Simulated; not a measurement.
# The (100) face of fcc Pt (8-atom slab): surface electronic structure, part 3 of 3

How far below the vacuum do the levels of the (100) face of fcc Pt (8-atom slab) lie, and where along the normal do they sit?

DFT, PBE, plane-wave PAW, default files, scalar-relativistic (the session's first sound run).

So far, work function, upper face (eV): step 3 (relaxation) 5.70; step 4 (bands by layer) 5.69.

### Step 5. With spin–orbit coupling

This step: DFT, PBE, plane-wave PAW, default files, with spin-orbit coupling.

Spin–orbit coupling splits and shifts levels of heavy atoms, so the bands are solved again with spinors.

input.yaml

```yaml
crystal:
  lattice:
    - [2.7731313745, 0.0, 0.0]
    - [-2.7731313745, 2.7731313745, 0.0]
    - [0.0, 0.0, 26.7263]
  atoms:
    - { symbol: Pt, position: [1.0, 1.0, 0.7611340976] }
    - { symbol: Pt, position: [1.0, 0.5, 0.687541176] }
    - { symbol: Pt, position: [1.0, 1.0, 0.6122831014] }
    - { symbol: Pt, position: [1.0, 0.5, 0.536684839] }
    - { symbol: Pt, position: [1.0, 1.0, 0.463315161] }
    - { symbol: Pt, position: [1.0, 0.5, 0.3877168986] }
    - { symbol: Pt, position: [1.0, 1.0, 0.312458824] }
    - { symbol: Pt, position: [1.0, 0.5, 0.2388659024] }
kpoints:
  mp_grid: { grid: [18, 18, 1] }
  band_path:
    path:
      - [[0.5, 0.0, 0.0], [0.0, 0.0, 0.0], [0.0, 0.5, 0.0]]
      - [[0.5, 0.5, 0.0], [0.0, 0.0, 0.0], [0.5, -0.5, 0.0]]
    npoints: 15
scf:
  occupations: { method: fermi_dirac, width: 0.05 }
  n_extra_bands: 18
hamiltonian:
  xc: pbe
  pseudopotentials: { kind: paw_fr }
output:
  forces: true
  write_potential: true
  volumetric_format: []
  fatbands: true
magnetization:
  noncollinear: true
  spin_orbit: true
```

Command:

```
$ dft run input.yaml --threads 4 --pin off --max-ram 14336MiB --backend cpu --events-out ev --progress --plain --runs-dir out
```

Numbers of over 12 decimals in the logs are rounded to 6 here.

The log of the run:

```text
[...]
non-collinear run that drives no moment, with spin-orbit: no starting moment large enough to seed its density (crystal.atoms[].spin), no starting occupations that ask for one, no magnetisation constraint and no magnetic field, so the semilocal B_xc is pinned to zero
Crystal: 8 atoms, lattice volume = 205.532 Å³
Basis set: ecut = 420 eV, 4101 PW (Γ), exchange–correlation on 40×54×360 points (8 copies of the dense FFT grid, shifted against one another)
Bands: 162, of which v1, the nominal top of the filled ones, is band 144 counted from 1 (143 counted from 0)
Symmetry: 16 space group operations + 16 with time reversal
[...]
k-points: 55 of 324
Projection manifold: j_resolved (fully-relativistic pseudo-atomic orbitals)
[...]
SCF iter   1: F=—  HF=-100462.271488 eV  |F-HF|=—  |Δ(HF+E_count)|=         —  Δρ=6.87e-2  dr2=1.75e1  dr2_m=0.00e0 (ungated)  ethr=3.10e-3  |M|=0.00e0 ∫|m|=0.00e0 μB  |m|>n=0.0e0 m-floor=0.0e0 τ_xc=0.0e0  β_m=1.00  ⟨swp⟩=9.1  Hψ=22992  notcnv=0  defer=60
[...]
spin=Noncollinear: LDOS preconditioning applied to the charge; magnetization (m_x, m_y, m_z) channels mix plain (no charge-response kernel on spin).
SCF iter   2: F=—  HF=-100461.357058 eV  |F-HF|=—  |Δ(HF+E_count)|=   9.14e-1  Δρ=5.36e-2  dr2=7.02e0  dr2_m=0.00e0 (ungated)  ethr=3.10e-3  |M|=0.00e0 ∫|m|=0.00e0 μB  |m|>n=0.0e0 m-floor=0.0e0 τ_xc=0.0e0  β_m=0.79  ⟨swp⟩=3.0  Hψ=11192  notcnv=0  defer=264
[...]
SCF iter  12: F=-100459.488106 eV  HF=-100459.488106 eV  |F-HF|=1.30e-8  |Δ(HF+E_count)|=   2.24e-8  Δρ=2.07e-6  dr2=2.57e-8  dr2_m=0.00e0 (ungated)  ethr=6.94e-11  |M|=0.00e0 ∫|m|=0.00e0 μB  |m|>n=0.0e0 m-floor=0.0e0 τ_xc=0.0e0  ⟨swp⟩=15.7  Hψ=38899  notcnv=0
SCF 1 converged in 12 iterations: F = -100459.488106 eV  dr2 = 2.57e-8
[...]
SCF converged after 12 iterations
Magnetization: |M| = 0.0000 μB,  M = (+0.0000, +0.0000, +0.0000) μB
Absolute magnetization: 0.0000 μB (∫|m|)
  site 0: m = (+0.0000, +0.0000, +0.0000) μB, |m| = 0.0000 μB  (R = 1.14 Å)
  site 1: m = (+0.0000, +0.0000, +0.0000) μB, |m| = 0.0000 μB  (R = 1.14 Å)
  site 2: m = (+0.0000, +0.0000, +0.0000) μB, |m| = 0.0000 μB  (R = 1.14 Å)
  site 3: m = (+0.0000, +0.0000, +0.0000) μB, |m| = 0.0000 μB  (R = 1.14 Å)
  site 4: m = (+0.0000, +0.0000, +0.0000) μB, |m| = 0.0000 μB  (R = 1.14 Å)
  site 5: m = (+0.0000, +0.0000, +0.0000) μB, |m| = 0.0000 μB  (R = 1.14 Å)
  site 6: m = (+0.0000, +0.0000, +0.0000) μB, |m| = 0.0000 μB  (R = 1.14 Å)
  site 7: m = (+0.0000, +0.0000, +0.0000) μB, |m| = 0.0000 μB  (R = 1.14 Å)
Free energy (F): -100459.488106 eV
[...]
Internal energy: -100459.373663 eV  (E = F + TS)
E sigma→0 (E₀):  -100459.430884 eV
Entropy (-TS):   -0.114443 eV (-14.305 meV/atom)
Fermi energy:    11.432736 eV
[...]
--- Forces (eV/Å), atoms counted from 1 ---
  atom   1  Pt     0.00000000     0.00000000     0.03743756
  atom   2  Pt     0.00000000     0.00000000     0.02078103
  atom   3  Pt     0.00000000     0.00000000    -0.01599667
  atom   4  Pt     0.00000000     0.00000000     0.38134465
  atom   5  Pt     0.00000000     0.00000000    -0.38134465
  atom   6  Pt     0.00000000     0.00000000     0.01599667
  atom   7  Pt     0.00000000     0.00000000    -0.02078103
  atom   8  Pt     0.00000000     0.00000000    -0.03743756
  max |Σ_I F_I| component: 6.94e-18 eV/Å
--- Band table (eV; the first three rows and the last of 55) ---
  k-point 0: bands = [... 140 lower, 10.8598, 10.8598, 11.0513, 11.0513, 11.2003, 11.2003, 11.2566, 11.2566, ... 14 higher]
  k-point 1: bands = [... 140 lower, 10.8904, 10.8904, 10.9851, 10.9851, 11.0826, 11.0826, 11.1477, 11.1477, ... 14 higher]
  k-point 2: bands = [... 140 lower, 10.7256, 10.7256, 10.9817, 10.9817, 11.0156, 11.0156, 11.1044, 11.1044, ... 14 higher]
  k-point 54: bands = [... 140 lower, 12.5364, 12.5364, 12.5364, 12.5364, 13.7190, 13.7190, 13.7190, 13.7190, ... 14 higher]
```

Run time: 9.4 min. Hardware: 4 threads of Arm Neoverse V1, shared host; peak memory 3.3 GiB; 37 min of CPU time.

This step gave:

- free energy: -100459.4881 eV
- energy at zero smearing: -100459.4309 eV
- smearing term TS: 0.1144 eV
- Fermi energy: 11.43 eV
- work function, upper face: 5.617 eV
- work function, lower face: 5.617 eV

Electronic bands along the path, in eV, zero at the Fermi level; # counts the bands kept:

| point | #43 | #44 | #49 | #50 | #53 | #54 | #55 | #56 |
| --- | --- | --- | --- | --- | --- | --- | --- | --- |
| (½,0) | 0.81 | 0.81 | 1.10 | 1.10 | 2.29 | 2.29 | 3.68 | 3.68 |
| 0.47 of the way | -1.24 | -1.24 | -0.32 | -0.32 | 0.26 | 0.26 | 0.37 | 0.37 |
| Γ | -0.71 | -0.71 | -0.38 | -0.38 | -0.18 | -0.18 | -0.09 | -0.09 |
| 0.47 of the way | -1.16 | -1.16 | -0.49 | -0.49 | 0.01 | 0.01 | 0.07 | 0.07 |
| (0,½) | -0.29 | -0.29 | -0.05 | -0.05 | 0.50 | 0.50 | 1.36 | 1.36 |
| jump to (½,½) | -0.29 | -0.29 | -0.05 | -0.05 | 0.50 | 0.50 | 1.36 | 1.36 |
| 0.53 of the way | -0.06 | -0.06 | 0.10 | 0.10 | 1.94 | 1.94 | 2.49 | 2.49 |
| Γ | -0.71 | -0.71 | -0.38 | -0.38 | -0.18 | -0.18 | -0.09 | -0.09 |
| 0.47 of the way | -1.16 | -1.16 | -0.49 | -0.49 | 0.01 | 0.01 | 0.07 | 0.07 |
| (½,−½) | -0.29 | -0.29 | -0.05 | -0.05 | 0.50 | 0.50 | 1.36 | 1.36 |

Side by side:

| quantity | this run | base run | difference |
| --- | --- | --- | --- |
| work function, upper face (eV) | 5.6172 | 5.6945 | -0.0773 |
| work function, lower face (eV) | 5.6172 | 5.6945 | -0.0773 |

The two runs differ clearly in the work function, upper face: 5.62 eV against 5.69 eV.

### Step 6. Outcome

```
work function                                                                 : 5.69 eV
Pt 5d centre of the filled part above −10 eV, from the plotted curve, middle  : -3.37 eV
Pt 5d centre of the filled part above −10 eV, from the plotted curve, layer 1 : -2.56 eV
Pt 5d centre of the filled part above −10 eV, from the plotted curve, layer 3 : -3.34 eV
```

The Fermi level of the (100) face of fcc Pt (8-atom slab) lies 5.69 eV below the vacuum. Only the strongest levels a point were stored, too few to count surface states. At 21.2 eV the valence spectrum has its highest listed peaks within 10.8 eV at 0.2 eV (Pt 5d), 1.1 eV (Pt 5d), 1.9 eV (Pt 5d), 3.4 eV (Pt 5d) and 4.4 eV (Pt 5d). At 1486.7 eV the valence spectrum has its highest listed peaks within 11.2 eV at 0.2 eV (Pt 5d), 1.1 eV (Pt 5d), 1.9 eV (Pt 5d), 3.4 eV (Pt 5d) and 4.4 eV (Pt 5d). The shell named is the one with most of the intensity, cross sections included, not always the one with most states there. With spin-orbit coupling on, the work function moves from 5.69 to 5.62 eV. Small or evenly spaced maxima in the DOS and spectra can be ripples of the k-mesh or the slab's few quantum-well levels. The slab's own atoms span 14.0 Å, so bulk bands appear as a few quantum-well levels, and states of the two faces can mix.

[Logs are printed without paths, hosts, clocks, repeated set-up lines and the standing remarks that a program may print on its own settings, such as how far it seeks lower states.]

[Hosts, paths, dates, database ids (printed as entryN), source tags and the programs' standing remarks are cut or masked in the printed files.]

[Maps of the electrostatic potential energy from the program leave out the sawtooth potential of an applied field or a dipole correction, so their vacuum need not be flat; work functions include it.]
